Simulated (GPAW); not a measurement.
# The (100) face of fcc Al (8-atom slab): surface electronic structure, part 3 of 3

How far below the vacuum do the levels of the (100) face of fcc Al (8-atom slab) lie, and where along the normal do they sit?

From the literature, measured:
- Work function, clean Al(100): 4.41 eV (quoted literature experimental value). Quoted in “Microstructure, Corrosion and Mechanical Properties of TiC Particles/Al-5Mg Composite Fillers for Tungsten Arc Welding of 5083 Aluminum Alloy”, 2019, pmc:6766326.
- Band energy, surface-state band bottom at Gamma-bar, energy below Fermi level: 2.76 eV (angle-resolved UPS (He I); sputtered and annealed clean single-crystal surface; Band bottom from a parabolic fit to the photoemission dispersion; Table II credits the experimental values to ref. 10). Quoted in “Theoretical analysis of the electronic structure of the stable and metastable c(2x2) phases of Na on Al(001): Comparison with angle-resolved ultra-violet photoemission spectra”, 1998, arxiv:cond-mat/9808012.

GPAW 26.7.0; DFT, PBEsol, PAW datasets of GPAW, plane waves, scalar-relativistic.

So far, work function, upper face (eV): step 2 (relaxation) 4.34.

### 3. Layer-resolved bands, DOS and potential (continued)

Peaks of A(k,E) at the labelled points: for each region the eleven nearest the zero at most, each over 6 % of that point's highest, and the highest may be left out; weight and spread sum the levels within three half widths or 0.3 eV, so near peaks share levels. Peaks of the spectral function, the first 40 of 112 rows:

| point | weight on | E (eV) | A (1/eV) | weight near the peak | rms spread of levels (eV) |
| --- | --- | --- | --- | --- | --- |
| (½,0) | total | -2.86 | 5.089 | 4 | 0.188 |
| (½,0) | total | -2.5 | 5.313 | 4 | 0.188 |
| (½,0) | total | -1.84 | 5.925 | 4 | 0.147 |
| (½,0) | total | -1.56 | 6.365 | 6 | 0.28 |
| (½,0) | total | -1.12 | 8.809 | 6 | 0.209 |
| (½,0) | total | -0.54 | 5.365 | 2 | 0 |
| (½,0) | total | 0.02 | 5.393 | 4 | 0.187 |
| (½,0) | total | 0.38 | 5.16 | 4 | 0.187 |
| (½,0) | total | 1.24 | 2.409 | 1 | 0 |
| (½,0) | top | -2.84 | 0.654 | 0.732 | 0.168 |
| (½,0) | top | -2.5 | 1.308 | 0.732 | 0.168 |
| (½,0) | top | -1.84 | 1.654 | 0.855 | 0.126 |
| (½,0) | top | -1.12 | 2.292 | 1.277 | 0.166 |
| (½,0) | top | -0.54 | 1.494 | 0.57 | 0 |
| (½,0) | top | 0.02 | 1.391 | 1.124 | 0.186 |
| (½,0) | top | 0.38 | 1.558 | 1.124 | 0.186 |
| (½,0) | top | 1.24 | 0.711 | 0.298 | 0 |
| (½,0) | middle | -2.86 | 3.154 | 1.932 | 0.172 |
| (½,0) | middle | -2.5 | 1.814 | 1.932 | 0.172 |
| (½,0) | middle | -1.56 | 3.577 | 2.531 | 0.233 |
| (½,0) | middle | -1.12 | 3.262 | 2.759 | 0.226 |
| (½,0) | middle | -0.54 | 2.043 | 0.762 | 0 |
| (½,0) | middle | 0.02 | 1.832 | 1.363 | 0.187 |
| (½,0) | middle | 0.38 | 1.806 | 1.363 | 0.187 |
| (½,0) | middle | 1.24 | 0.763 | 0.31 | 0 |
| Γ | total | -6.64 | 2.179 | 1 | 0 |
| Γ | total | -5.1 | 2.172 | 1 | 0 |
| Γ | total | -3.34 | 2.187 | 1 | 0 |
| Γ | total | -2.24 | 2.18 | 1 | 0 |
| Γ | total | 0.2 | 2.155 | 1 | 0 |
| Γ | top | -6.64 | 0.635 | 0.292 | 0 |
| Γ | top | -5.1 | 0.6 | 0.276 | 0 |
| Γ | top | -3.34 | 0.724 | 0.332 | 0 |
| Γ | top | -2.24 | 0.705 | 0.324 | 0 |
| Γ | top | 0.2 | 0.587 | 0.272 | 0 |
| Γ | middle | -6.64 | 0.671 | 0.308 | 0 |
| Γ | middle | -5.1 | 0.902 | 0.419 | 0 |
| Γ | middle | -3.34 | 0.432 | 0.194 | 0 |
| Γ | middle | -2.24 | 0.544 | 0.25 | 0 |
| Γ | middle | 0.2 | 0.839 | 0.392 | 0 |

The planar mean, electrostatic potential oscillates, so the rows of the table below give means over windows of 1.99 Å about each position, cut where the curve ends. Its maxima inside the range that stand out by 2 % of the span (Å: eV): 9.1: -1.96, 11.1: -2.06, 13.1: -2.28, 15.1: -1.90, 17.1: -2.28, 19.1: -2.06, 21.1: -1.96. Its minima: 8.1: -13.3, 10.1: -13.4, 12.2: -13.3, 14.0: -13.4, 16.1: -13.4, 18.0: -13.3, 20.1: -13.4, 22.1: -13.3.

From the Fermi level. Table of planar mean, electrostatic potential by z; means over each step:

| z (Å) | planar mean, electrostatic potential (eV) |
| --- | --- |
| 0.99 | 4.30 |
| 2.98 | 4.30 |
| 4.97 | 4.25 |
| 6.96 | -0.816 |
| 8.95 | -6.91 |
| 10.94 | -7.09 |
| 12.93 | -7.32 |
| 14.92 | -6.94 |
| 16.91 | -7.32 |
| 18.90 | -7.09 |
| 20.89 | -6.95 |
| 22.88 | -3.52 |
| 24.87 | 4.19 |
| 26.86 | 4.30 |
| 28.85 | 4.30 |

The DOS has structure finer than the step of the table below, so its rows give means over 0.5 eV, whole bins alone (the curve runs from -12.3 to 0.6 eV). Peaks (eV: height): -5.20: 2.80, -4.50: 2.94, -3.70: 2.80, -3.20: 3.56, -2.10: 3.44, -1.30: 3.87, 0.40: 3.73.

Table of DOS by E, zero at the Fermi level; means over each step:

E (eV), DOS (states/eV/cell) and a bar:
```
    -12.0       0.00 
    -11.5       0.00 
    -11.0       0.21 ##
    -10.5       0.60 #####
    -10.0       0.83 #######
     -9.5       1.06 #########
     -9.0       1.32 ###########
     -8.5       1.42 ############
     -8.0       1.56 #############
     -7.5       1.73 ###############
     -7.0       1.83 ###############
     -6.5       2.14 ##################
     -6.0       2.08 ##################
     -5.5       2.25 ###################
     -5.0       2.31 ####################
     -4.5       2.75 #######################
     -4.0       2.49 #####################
     -3.5       2.65 ######################
     -3.0       3.06 ##########################
     -2.5       3.07 ##########################
     -2.0       3.16 ###########################
     -1.5       3.34 ############################
     -1.0       3.20 ###########################
     -0.5       3.16 ###########################
      0.0       3.54 ##############################
```

Electrostatic potential energy averaged over the atom's compensation charge by atom:

| atom | electrostatic potential energy averaged over the atom's compensation charge (eV) |
| --- | --- |
| Al1 | -63.3 |
| Al2 | -63.3 |
| Al3 | -63.2 |
| Al4 | -63.2 |
| Al5 | -63.2 |
| Al6 | -63.2 |
| Al7 | -63.3 |
| Al8 | -63.3 |

States with weight above 0.08 nearest the zero at (½,0) of the zone, within the window kept, -8.0 to 1.3 eV (levels that the program groups as degenerate share a row):

| E (eV) | weight, total | weight, top | weight, middle |
| --- | --- | --- | --- |
| -2.87 | 2.00 | 0.20 | 1.36 |
| -2.49 | 2.00 | 0.53 | 0.57 |
| -1.85 | 2.00 | 0.65 | 0.64 |
| -1.56 | 2.00 | 0.21 | 1.35 |
| -1.17 | 2.00 | 0.54 | 0.55 |
| -1.08 | 2.00 | 0.53 | 0.86 |
| -0.53 | 2.00 | 0.57 | 0.76 |
| 0.02 | 2.00 | 0.50 | 0.66 |
| 0.39 | 2.00 | 0.62 | 0.70 |
| 1.23 | 1.00 | 0.30 | 0.31 |

States with weight above 0.08 nearest the zero at Γ of the zone, within the window kept, -8.0 to 1.3 eV (levels that the program groups as degenerate share a row):

| E (eV) | weight, total | weight, top | weight, middle |
| --- | --- | --- | --- |
| -7.94 | 1.00 | 0.25 | 0.29 |
| -6.64 | 1.00 | 0.29 | 0.31 |
| -5.10 | 1.00 | 0.28 | 0.42 |
| -3.33 | 1.00 | 0.33 | 0.19 |
| -2.25 | 1.00 | 0.32 | 0.25 |
| 0.20 | 1.00 | 0.27 | 0.39 |

States with weight above 0.08 nearest the zero at (0,½) of the zone, within the window kept, -8.0 to 1.3 eV (levels that the program groups as degenerate share a row):

| E (eV) | weight, total | weight, top | weight, middle |
| --- | --- | --- | --- |
| -6.60 | 2.00 | 0.20 | 1.30 |
| -6.20 | 2.00 | 0.53 | 0.49 |
| -5.54 | 2.00 | 0.64 | 0.65 |
| -4.70 | 2.00 | 0.54 | 0.82 |
| -3.58 | 2.00 | 0.51 | 0.58 |
| -2.31 | 2.00 | 0.58 | 0.63 |
| -0.81 | 2.00 | 0.54 | 0.85 |
| 0.92 | 2.00 | 0.67 | 0.40 |

States with weight above 0.08 nearest the zero at (½,½) of the zone, within the window kept, -8.0 to 1.3 eV (levels that the program groups as degenerate share a row):

| E (eV) | weight, total | weight, top | weight, middle |
| --- | --- | --- | --- |
| -6.60 | 2.00 | 0.20 | 1.30 |
| -6.20 | 2.00 | 0.53 | 0.49 |
| -5.54 | 2.00 | 0.64 | 0.65 |
| -4.70 | 2.00 | 0.54 | 0.82 |
| -3.58 | 2.00 | 0.51 | 0.58 |
| -2.31 | 2.00 | 0.58 | 0.63 |
| -0.81 | 2.00 | 0.54 | 0.85 |
| 0.92 | 2.00 | 0.67 | 0.40 |

The largest force component on a free atom is 0.048 eV/Å, a little over the usual target of 0.03 eV/Å. The work function differs by 0.04 eV from that of the relaxation's coarser mesh, a measure of the mesh error.

### 4. Outcome

* work function: 4.30 eV

In words: The Fermi level of the (100) face of fcc Al (8-atom slab) lies 4.30 eV below the vacuum. No level with weight over 0.3 between −3.0 and 1.3 eV at the labelled points has over 36 % of its weight in the top region and under 6 % in the middle, the test used here for a surface state; levels near these limits can still be surface states of a thicker slab. Against experiment, the work function is 4.30 eV here and 4.41 eV measured (quoted in “Microstructure, Corrosion and Mechanical Properties of TiC Particles/Al-5Mg Composite Fillers for Tungsten Arc Welding of 5083 Aluminum Alloy”, 2019, pmc:6766326), 0.11 eV lower in the calculation. Small or evenly spaced maxima in the DOS and spectra can be ripples of the k-mesh or the slab's few quantum-well levels.

Measured cost of the runs behind these results (GPAW, PBEsol, Al, 8 atoms, cutoff 420 eV), all on 4 MPI ranks of Intel Xeon Platinum 8259CL at 2.50GHz (Skylake/Cascade Lake), shared host:

| run | k-mesh | wall time |
| --- | --- | --- |
| relaxation | 14×14×1 | 3.8 min |
| SCF and bands | 18×18×1 | 1.9 min |

[Logs are printed without paths, hosts, clocks, repeated set-up lines and the standing remarks that a program may print on its own settings, such as how far it seeks lower states.]

[Hosts, paths, dates, database ids (printed as entryN), source tags and the programs' standing remarks are cut or masked in the printed files.]

[Maps of the electrostatic potential energy from the unnamed code leave out the sawtooth potential of an applied field or a dipole correction, so their vacuum need not be flat; work functions include it.]
